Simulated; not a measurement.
Planning a GW calculation on K2CdSe2O6 (R-3m).

```xyz
11
Lattice="2.8487 1.6447 6.3162 -2.8487 1.6447 6.3162 0.0000 -3.2895 6.3162" Properties=species:S:1:pos:R:3 pbc="T T T"
K     0.0000    0.0000   15.2126
K     0.0000    0.0000    3.7360
Cd    0.0000    0.0000    0.0000
Se    0.0000    0.0000   11.8046
Se    0.0000    0.0000    7.1440
O     1.3463   -0.7773   11.0790
O     0.0000    1.5546   11.0790
O    -1.3463   -0.7773   11.0790
O    -1.3463    0.7773    7.8696
O     1.3463    0.7773    7.8696
O     0.0000   -1.5546    7.8696
```

Geometry: measured cell, ions relaxed with PBE. The runs that relaxed it are not among those shown.

Runs so far (start PBE, PAW set soft_1 files, 2×2×2 mesh). Times are wall times on 1 × NVIDIA H100 80GB HBM3 (shared by 6 runs) with 2 threads of AMD EPYC 7R13 (Zen 3), shared host, good to a factor of about two.

```
bands summed  cutoff (eV)  gap on the mesh (eV)   time
         195           50                 5.830  7.2 s
         456          100                 5.744   10 s
         793          150                 5.815   14 s
```

What should the next rung give, with 1368 bands and screening to 220 eV, and where is the limit?

The error falls about as one over the bands when the cutoff rises with them. A line through the two highest rungs given predicts 5.855 eV; the run gave 5.869 eV, close to it. The two highest rungs put the limit near 5.944 eV, the pair below near 5.911 eV; their difference is a rough measure of what is unsettled in bands and cutoff; the mesh is a separate error.

Gaps are over the mesh's points; an edge off the mesh would be missed. Limits: not at the basis limit; d shell near the gap, gap tends to lie low; no spin-orbit coupling; coarse k mesh.

[Paths, hosts, dates, memory and timing lines, banners, echoed tables and standing remarks are left out of the program output.]

[Logs are printed without paths, hosts, clocks, repeated set-up lines and the standing remarks that a program may print on its own settings, such as how far it seeks lower states.]

[Runs of the session that timed out or met a known fault of the program may be left out.]

[Cells called generated may have been cut or substituted from an entry of the Crystallography Open Database or the Materials Project.]

[Hosts, paths, dates, database ids (printed as entryN), source tags and the programs' standing remarks are cut or masked in the printed files.]
